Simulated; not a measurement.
**GaN (F-43m): V_N, q = −1**

Wanted: the geometry of V_N at charge −1 in GaN (F-43m), and the states that it brings. We take a cell of 54 host atoms with 1 N taken out.

Method: plane-wave PAW DFT, r2SCAN and HSE06; relaxation and single points of a defect supercell at fixed charge in a uniform background.

### 1. The starting structure

The cell holds 53 atoms: 27 Ga and 26 N. Cell: a = 9.542 Å, b = 9.542 Å, c = 9.542 Å, α = 60.0°, β = 60.0°, γ = 60.0°. It derives from GaN (space group F-43m). Nearest the centre at fractional (0.417, 0.417, 0.417): Ga28 at 1.95 Å, Ga32 at 1.95 Å, Ga44 at 1.95 Å, Ga27 at 1.95 Å, N26 at 3.18 Å, N22 at 3.18 Å, N10 at 3.18 Å, N31 at 3.18 Å. The cell carries charge −1.

As a file:

```xyz
53
Lattice="0.0000 6.7473 6.7473 6.7473 0.0000 6.7473 6.7473 6.7473 0.0000" Properties=species:S:1:pos:R:3 pbc="T T T"
Ga    0.0000    0.0000    0.0000
N     1.1245    1.1245    1.1245
Ga    2.2491    2.2491    0.0000
N     3.3736    3.3736    1.1245
Ga    4.4982    4.4982    0.0000
N     5.6227    5.6227    1.1245
Ga    2.2491    0.0000    2.2491
N     3.3736    1.1245    3.3736
Ga    4.4981    2.2491    2.2491
N     5.6228    3.3736    3.3736
Ga    6.7473    4.4982    2.2491
N     7.8719    5.6227    3.3736
Ga    4.4982    0.0000    4.4982
N     5.6227    1.1245    5.6227
Ga    6.7473    2.2491    4.4982
N     7.8719    3.3736    5.6227
Ga    8.9964    4.4982    4.4982
N    10.1209    5.6227    5.6227
Ga    0.0000    2.2491    2.2491
N     1.1245    3.3736    3.3736
Ga    2.2491    4.4981    2.2491
N     3.3736    5.6228    3.3736
Ga    4.4982    6.7473    2.2491
N     5.6227    7.8719    3.3736
Ga    2.2491    2.2491    4.4981
N     3.3736    3.3736    5.6228
Ga    4.4981    4.4981    4.4981
Ga    6.7473    6.7473    4.4981
N     7.8719    7.8719    5.6228
Ga    4.4982    2.2491    6.7473
N     5.6227    3.3736    7.8719
Ga    6.7473    4.4981    6.7473
N     7.8719    5.6228    7.8719
Ga    8.9964    6.7473    6.7473
N    10.1209    7.8719    7.8719
Ga    0.0000    4.4982    4.4982
N     1.1245    5.6227    5.6227
Ga    2.2491    6.7473    4.4982
N     3.3736    7.8719    5.6227
Ga    4.4982    8.9964    4.4982
N     5.6227   10.1209    5.6227
Ga    2.2491    4.4982    6.7473
N     3.3736    5.6227    7.8719
Ga    4.4981    6.7473    6.7473
N     5.6228    7.8719    7.8719
Ga    6.7473    8.9964    6.7473
N     7.8719   10.1209    7.8719
Ga    4.4982    4.4982    8.9964
N     5.6227    5.6227   10.1209
Ga    6.7473    6.7473    8.9964
N     7.8719    7.8719   10.1209
Ga    8.9964    8.9964    8.9964
N    10.1209   10.1209   10.1209
```

Known beforehand: the electronic dielectric constant, 6.00, and the static one, 10.56, computed on the host (DFPT, PBEsol).

The cell's shortest repeat is 9.5 Å.

### 2. Relaxation, r2SCAN

Each atom starts 0.05 Å or so off its site in a random direction: a symmetric start keeps its symmetry, and would miss off-centre moves and Jahn–Teller distortions. Forces are taken on a 2×2×2 shifted mesh. The cell holds 1 electron more than the neutral one, with a uniform background that keeps it neutral on the whole.

The input, qm1.relax/input.yaml:

```yaml
crystal:
  lattice:
    - [0.0, 2.24909695, 2.24909695]
    - [2.24909695, 0.0, 2.24909695]
    - [2.24909695, 2.24909695, 0.0]
  atoms:
    - { symbol: Ga, position: [0.0, 0.0, 0.0] }
    - { symbol: "N", position: [0.25, 0.25, 0.25] }
  supercell: [3, 3, 3]
  defects: [{ vacancy: 27 }]
total_charge: -1
basis:
  ecutwfc: 500
  xc_grid: 2
hamiltonian:
  xc: r2scan
  pseudopotentials: { kind: paw, paw: { folder: soft_1 } }
kpoints:
  mp_grid: { grid: [2, 2, 2], shift: [0.5, 0.5, 0.5] }
scf:
  occupations: { method: fixed }
  max_iter: 100
output:
  forces: true
  charged_corrections:
    epsilon: 6.0
    static_epsilon: 10.56
    defect_position: [0.416667, 0.416667, 0.416667]
relax:
  f_tol: 0.02
  max_steps: 60
  random_displacement: { amplitude: 0.05, seed: 997 }
checkpoint:
  write: "../qm1.relax.run"
  compress: false
  write_wavefunctions: true
  write_every: 100000
```

The run is started by

```bash
> dft run input.yaml --threads 32 --pin off --max-ram 84787MiB --backend cuda --events-out ev --progress --plain --runs-dir out --max-vram 78GiB
```

Numbers of over 12 decimals in the logs are rounded to 6 here.

Log:

```text
[... repeated set-up lines and file paths are left out, and long positions are rounded to six places ...]
Engine: dft, aarch64-unknown-linux-gnu
Pseudopotentials: kind: paw
Pseudopotential: Ga, paw, valence charge 13, recommended cutoff 500 eV (meta_gga), soft_1/Ga.paw
Pseudopotential: N, paw, valence charge 5, recommended cutoff 500 eV (meta_gga), soft_1/N.paw
Functional definition: r2SCAN
  parameter k0 = 0.174
  parameter k1 = 0.065
  parameter a1 = 4.9479
  exchange = r2scan_x(k0 = k0, k1 = k1, a1 = a1)
  correlation = r2scan_c
[...]
Crystal: 53 atoms, lattice volume = 614.353 Å³
Basis set: ecut = 500 eV, 15593 PW (Γ), exchange–correlation on 144×144×144 points (8 copies of the dense FFT grid, shifted against one another)
Bands: 294, of which v1, the nominal top of the filled ones, is band 241 counted from 1 (240 counted from 0)
Symmetry: 1 space group operations
k-points: 4 of 8 (time reversal used)
Non-local potential: Ga, projectors of the file, l = 0: 2, l = 1: 2, l = 2: 3, l = 3: 1
Non-local potential: N, projectors of the file, l = 0: 2, l = 1: 2, l = 2: 1
PAW form: soft (Blöchl's): semilocal exchange-correlation on the pseudo side does not see the compensation charge
PAW frozen core: Ga, regenerated for the run's functional (the file was generated under x = pbe(κ = 0.804, μ = 0.219515), c = pbe(β = 0.066725))
PAW frozen core: N, regenerated for the run's functional (the file was generated under x = pbe(κ = 0.804, μ = 0.219515), c = pbe(β = 0.066725))
PAW one-centre angular grid: Ga, 590 points (default); XC on 160 Gauss nodes
PAW one-centre angular grid: N, 302 points (default); XC on 160 Gauss nodes
Initial density: superposition of atomic densities (chi_scale 0.1, normalization cell, long waves kept (reshape's long-wave potential 0.23 eV rms))
Initial wavefunctions: pseudopotential atomic-orbital guess
[...]
Functional: x = r2scan, c = r2scan; τ floored in thin density (d = 2e-4 eV/Å³)
SCF iter   1: F=—  HF=-112369.623411 eV  |Δ(HF+E_count)|=         —  Δρ=1.06e-1  dr2=5.95e1  dr2_τ=7.35e0  Hψ=3092
preconditioner: auto → Resta (q_TF=auto, 2.620 Å⁻¹)  ε∞=4.5  [insulator: Δε(μ)=0.354 eV  Ē_g=17.537 eV  n_scr=168 (ndim 8)  ℏωp=32.9 eV  f_vac=0.000  ε∞_Penn≈4.5]
SCF iter   2: F=—  HF=-112358.430372 eV  |Δ(HF+E_count)|=    1.12e1  Δρ=4.82e-2  dr2=8.44e0  dr2_τ=9.31e-1  Hψ=2274
[...]
SCF iter   9: F=-112359.561594 eV  HF=-112359.561594 eV  |Δ(HF+E_count)|=   5.93e-6  Δρ=1.40e-5  dr2=1.27e-6  dr2_τ=7.11e-8  Hψ=3166
SCF 1 converged in 9 iterations: F = -112359.561594 eV  dr2 = 1.27e-6
  greatest PAW one-centre occupation: 0.994 electrons in one spin orbital (limit 2), on the Ga atom at site 35 (counted from 0), in its partial waves of l = 2
relax step   1: F+E_penalty+E_count = -112359.56159401 eV  Δ(F+E_penalty+E_count) = +0.000e0 eV  max|allowed force component| = 1.568e0 eV/Å  Δτ_max = 0.0000 Å  (9 SCF iters, dr2 threshold 1.00e-5 eV, accepted)
[... the SCF cycles and remarks between the steps are left out from here to the last step ...]
relax step   2: F+E_penalty+E_count = -112360.71500888 eV  Δ(F+E_penalty+E_count) = -1.153e0 eV  max|allowed force component| = 8.866e-1 eV/Å  Δτ_max = 0.1328 Å  (6 SCF iters, dr2 threshold 1.00e-4 eV, accepted)
relax step   3: F+E_penalty+E_count = -112361.09470693 eV  Δ(F+E_penalty+E_count) = -3.797e-1 eV  max|allowed force component| = 9.325e-2 eV/Å  Δτ_max = 0.0409 Å  (6 SCF iters, dr2 threshold 4.91e-5 eV, accepted)
relax step   4: F+E_penalty+E_count = -112361.07765369 eV  Δ(F+E_penalty+E_count) = +1.705e-2 eV  max|allowed force component| = 2.426e-1 eV/Å  Δτ_max = 0.0772 Å  (8 SCF iters, dr2 threshold 5.43e-7 eV, rejected (line search))
relax step   5: F+E_penalty+E_count = -112361.09584708 eV  Δ(F+E_penalty+E_count) = -1.140e-3 eV  max|allowed force component| = 8.042e-2 eV/Å  Δτ_max = 0.0386 Å  (8 SCF iters, accepted)
relax step   6: F+E_penalty+E_count = -112361.09373298 eV  Δ(F+E_penalty+E_count) = +2.114e-3 eV  max|allowed force component| = 8.440e-2 eV/Å  Δτ_max = 0.0342 Å  (7 SCF iters, dr2 threshold 4.04e-7 eV, rejected (line search))
relax step   7: F+E_penalty+E_count = -112361.09906910 eV  Δ(F+E_penalty+E_count) = -3.222e-3 eV  max|allowed force component| = 1.922e-2 eV/Å  Δτ_max = 0.0167 Å  (7 SCF iters, accepted)
relax step   8: F+E_penalty+E_count = -112361.09940846 eV  Δ(F+E_penalty+E_count) = -3.394e-4 eV  max|allowed force component| = 2.880e-2 eV/Å  Δτ_max = 0.0044 Å  (6 SCF iters, accepted)
relax step   9: F+E_penalty+E_count = -112361.09994566 eV  Δ(F+E_penalty+E_count) = -5.372e-4 eV  max|allowed force component| = 3.523e-2 eV/Å  Δτ_max = 0.0047 Å  (6 SCF iters, accepted)
relax step  10: F+E_penalty+E_count = -112361.10455782 eV  Δ(F+E_penalty+E_count) = -4.612e-3 eV  max|allowed force component| = 6.363e-2 eV/Å  Δτ_max = 0.0199 Å  (7 SCF iters, dr2 threshold 1.24e-6 eV, accepted)
relax step  11: F+E_penalty+E_count = -112361.12639888 eV  Δ(F+E_penalty+E_count) = -2.184e-2 eV  max|allowed force component| = 1.456e-1 eV/Å  Δτ_max = 0.0353 Å  (7 SCF iters, dr2 threshold 4.05e-6 eV, accepted)
relax step  12: F+E_penalty+E_count = -112361.21059724 eV  Δ(F+E_penalty+E_count) = -8.420e-2 eV  max|allowed force component| = 3.216e-1 eV/Å  Δτ_max = 0.0608 Å  (6 SCF iters, dr2 threshold 2.12e-5 eV, accepted)
relax step  13: F+E_penalty+E_count = -112361.23333839 eV  Δ(F+E_penalty+E_count) = -2.274e-2 eV  max|allowed force component| = 4.408e-1 eV/Å  Δτ_max = 0.1532 Å  (6 SCF iters, dr2 threshold 1.00e-4 eV, accepted)
relax step  14: F+E_penalty+E_count = -112361.34071987 eV  Δ(F+E_penalty+E_count) = -1.074e-1 eV  max|allowed force component| = 1.405e-1 eV/Å  Δτ_max = 0.0602 Å  (6 SCF iters, dr2 threshold 1.00e-4 eV, accepted)
relax step  15: F+E_penalty+E_count = -112361.34982907 eV  Δ(F+E_penalty+E_count) = -9.109e-3 eV  max|allowed force component| = 3.185e-2 eV/Å  Δτ_max = 0.0242 Å  (6 SCF iters, dr2 threshold 2.01e-6 eV, accepted)
[...]
SCF iter   6: F=-112361.350193 eV  HF=-112361.350193 eV  |Δ(HF+E_count)|=   7.70e-8  Δρ=2.13e-6  dr2=2.51e-8  dr2_τ=2.60e-9  Hψ=3580
SCF 16 converged in 6 iterations: F = -112361.350193 eV  dr2 = 2.51e-8
relax step  16: F+E_penalty+E_count = -112361.35019272 eV  Δ(F+E_penalty+E_count) = -3.637e-4 eV  max|allowed force component| = 1.610e-2 eV/Å  Δτ_max = 0.0063 Å  (6 SCF iters, accepted)
[...]
NSCF: frozen V_eff on 4 k-points
the band table was solved once a step of the walk had ended and its energy, with any forces and stress, was formed, with the checks that follow a solve (5176 applications of the Hamiltonian). They found nothing against the state; [...]
[...]
iter 1 solved again at ethr=5.13e-12 eV; its pass at ethr=3.10e-3 eV (dr2=2.47e-8 eV) is discarded
SCF iter   1: F=—  HF=-112361.350193 eV  |Δ(HF+E_count)|=         —  Δρ=2.13e-6  dr2=2.51e-8  dr2_τ=2.60e-9  Hψ=4240
[...]
SCF iter   2: F=-112361.350193 eV  HF=-112361.350193 eV  |Δ(HF+E_count)|=   3.10e-9  Δρ=1.04e-6  dr2=5.75e-9  dr2_τ=4.40e-10  Hψ=3116
SCF 17 converged in 2 iterations: F = -112361.350193 eV  dr2 = 5.75e-9
[...]
NSCF: frozen V_eff on 4 k-points
the band table was solved once a step of the walk had ended and its energy, with any forces and stress, was formed, with the checks that follow a solve (3876 applications of the Hamiltonian). They found nothing against the state; [...]
SCF converged after 2 iterations
Free energy (F): -112361.350193 eV
Harris-Foulkes:  -112361.350193 eV  (|F-HF|=4.28e-9)
Internal energy: -112361.350193 eV  (E = F + TS)
E sigma→0 (E₀):  -112361.350193 eV
Fermi energy:    11.526581 eV
--- Per-component energies (eV) ---
  E_band       = -472.096599
  E_kinetic    = 6372.973347
  E_local      = -38187.883486  (includes V_loc(G=0)·N_el)
  E_nonlocal   = -1474.421975
  E_hartree    = 24242.488086
  E_xc         = -3078.578437
  E_vxc        = -3711.273367  (∫ρ·V_xc dr)
  E_paw        = -57673.559190  (= ΣΔE_a)
  E_vpaw       = -12159.136790  (= ΣTr[D̂ρ^β])
  E_aug_tail   = 0.000580  (compensation charges beyond the density's cutoff)
  E_vtau       = 202.669919  (kinetic-family band-sum trace: ∫τ·v_τ [+ j·A + Jᵃ·Aᵃ] dr)
  E_ewald      = -42543.967670
  E_core_change = -18.401449  (= ΣΔE_core)
  E_smearing   = -0.000000  (= −TS)
  E_closure    = 0.000000  (closes the sum)
  E_deformation_potential = -17.908524  (in the stress; not in F)
  Σ components = -112361.350193   (vs F -112361.350193, Δ=0.00e0)
--- Forces (eV/Å), atoms counted from 1 ---
  atom   1  Ga    -0.00097807     0.00074709     0.00127964
  atom   2  N      0.00326028     0.00034344    -0.00213983
  [... 4 atoms left out ...]
  [... 47 more lines of this table ...]
  max |Σ_I F_I| component: 1.36e-3 eV/Å
--- Charged-cell corrections in eV (Makov–Payne, q = -1.000 e, ε = 10.560) ---
  F (periodic)     = -112361.350193  (uncorrected; the corrections below are reported, never added to it)
  E_corr1          = +0.231646  (monopole, q²α_M/2εL)
  F Makov-Payne    = -112361.118547  (F + E_corr1; no measured alignment; for a localised charge, not one spread in a band: unchecked)
  no potential alignment in this run, which stands beside a crystal: run the host's input off dft write-host-input, and read the two finished runs by dft place-levels (neither reads a slab, a wire or a sheet, whose cell leaves a vacuum)
--- Band table (eV) ---
  k-point 0: bands = ["-7.3504", "-6.8946", "-6.7203", "-6.7133", "-6.6941", "-6.6178", "-6.6143", "-6.5723", "-6.5570", "-6.5532", [... rest cut ...]
  k-point 1: bands = ["-7.1746", "-7.0137", "-6.8786", "-6.7680", "-6.7359", "-6.6064", "-6.5620", "-6.5348", "-6.5137", "-6.5013", [... rest cut ...]
--- Relaxed structure (16 steps of the walk, 14 accepted, 0 SCFs on fresh bases) ---
  F+E_penalty+E_count = -112361.35019272 eV   max|allowed force component| = 1.610e-2 eV/Å
  atoms:
    - { symbol: Ga, position: [-0.000266, 0.001098, -0.000158] }
    - { symbol: N, position: [0.083262, 0.084077, 0.083316] }
    [... 4 atoms left out ...]
  [... 47 more lines of this table ...]
```

Wall time 15 s (1 × NVIDIA GB200 with 32 threads of Arm Neoverse V2, shared host); peak memory 2.2 GiB.

Relaxation path:

```
step  energy less that of the first step (eV)  largest force component (eV/Å)
   1                                   0.0000                          1.5682
   2                                  -1.1534                          0.8866
   3                                  -1.5331                          0.0932
   4                                  -1.5161                          0.2426
   5                                  -1.5343                          0.0804
   6                                  -1.5321                          0.0844
   7                                  -1.5375                          0.0192
   8                                  -1.5378                          0.0288
   9                                  -1.5384                          0.0352
  10                                  -1.5430                          0.0636
  11                                  -1.5648                          0.1456
  12                                  -1.6490                          0.3216
  13                                  -1.6717                          0.4408
  14                                  -1.7791                          0.1405
  15                                  -1.7882                          0.0319
  16                                  -1.7886                          0.0161
```

Relaxation steps 4, 6 were tried and not accepted.

The atoms that moved most (Å, from the sites as typed, ahead of the random displacement, the mean shift of all atoms taken out):

| atom | dx | dy | dz | length |
| --- | --- | --- | --- | --- |
| Ga44 | 0.183 | 0.111 | -0.182 | 0.281 |
| Ga32 | -0.181 | -0.109 | -0.184 | 0.280 |
| Ga28 | -0.180 | 0.110 | 0.184 | 0.280 |
| Ga27 | 0.180 | -0.113 | 0.181 | 0.279 |
| N43 | 0.076 | 0.066 | -0.076 | 0.126 |
| N12 | -0.076 | 0.066 | 0.075 | 0.125 |
| N22 | 0.075 | -0.066 | 0.075 | 0.125 |
| N33 | -0.075 | -0.065 | -0.075 | 0.124 |

The largest force component ends at 0.0161 eV/Å, within the tolerance of 0.02 eV/Å. The energy fell by 1.79 eV, counted from the randomly displaced start.

Neighbours of the ideal centre at the end:

```
atom  distance (Å)
Ga27         1.816
Ga32         1.816
Ga44         1.819
Ga28         1.819
 N22         3.071
 N43         3.074
 N12         3.075
 N33         3.080
```

(Continued in part 2 of 2.)

[Logs are printed without paths, hosts, clocks, repeated set-up lines and the standing remarks that a program may print on its own settings, such as how far it seeks lower states.]

[Hosts, paths, dates, database ids (printed as entryN), source tags and the programs' standing remarks are cut or masked in the printed files.]

[A defect's name tells the site on which it was built; relaxed atoms can leave that site.]

[For some hosts the program warned that the k-mesh of the response run may be too coarse for force constants and the static dielectric constant; such warnings are not shown here.]
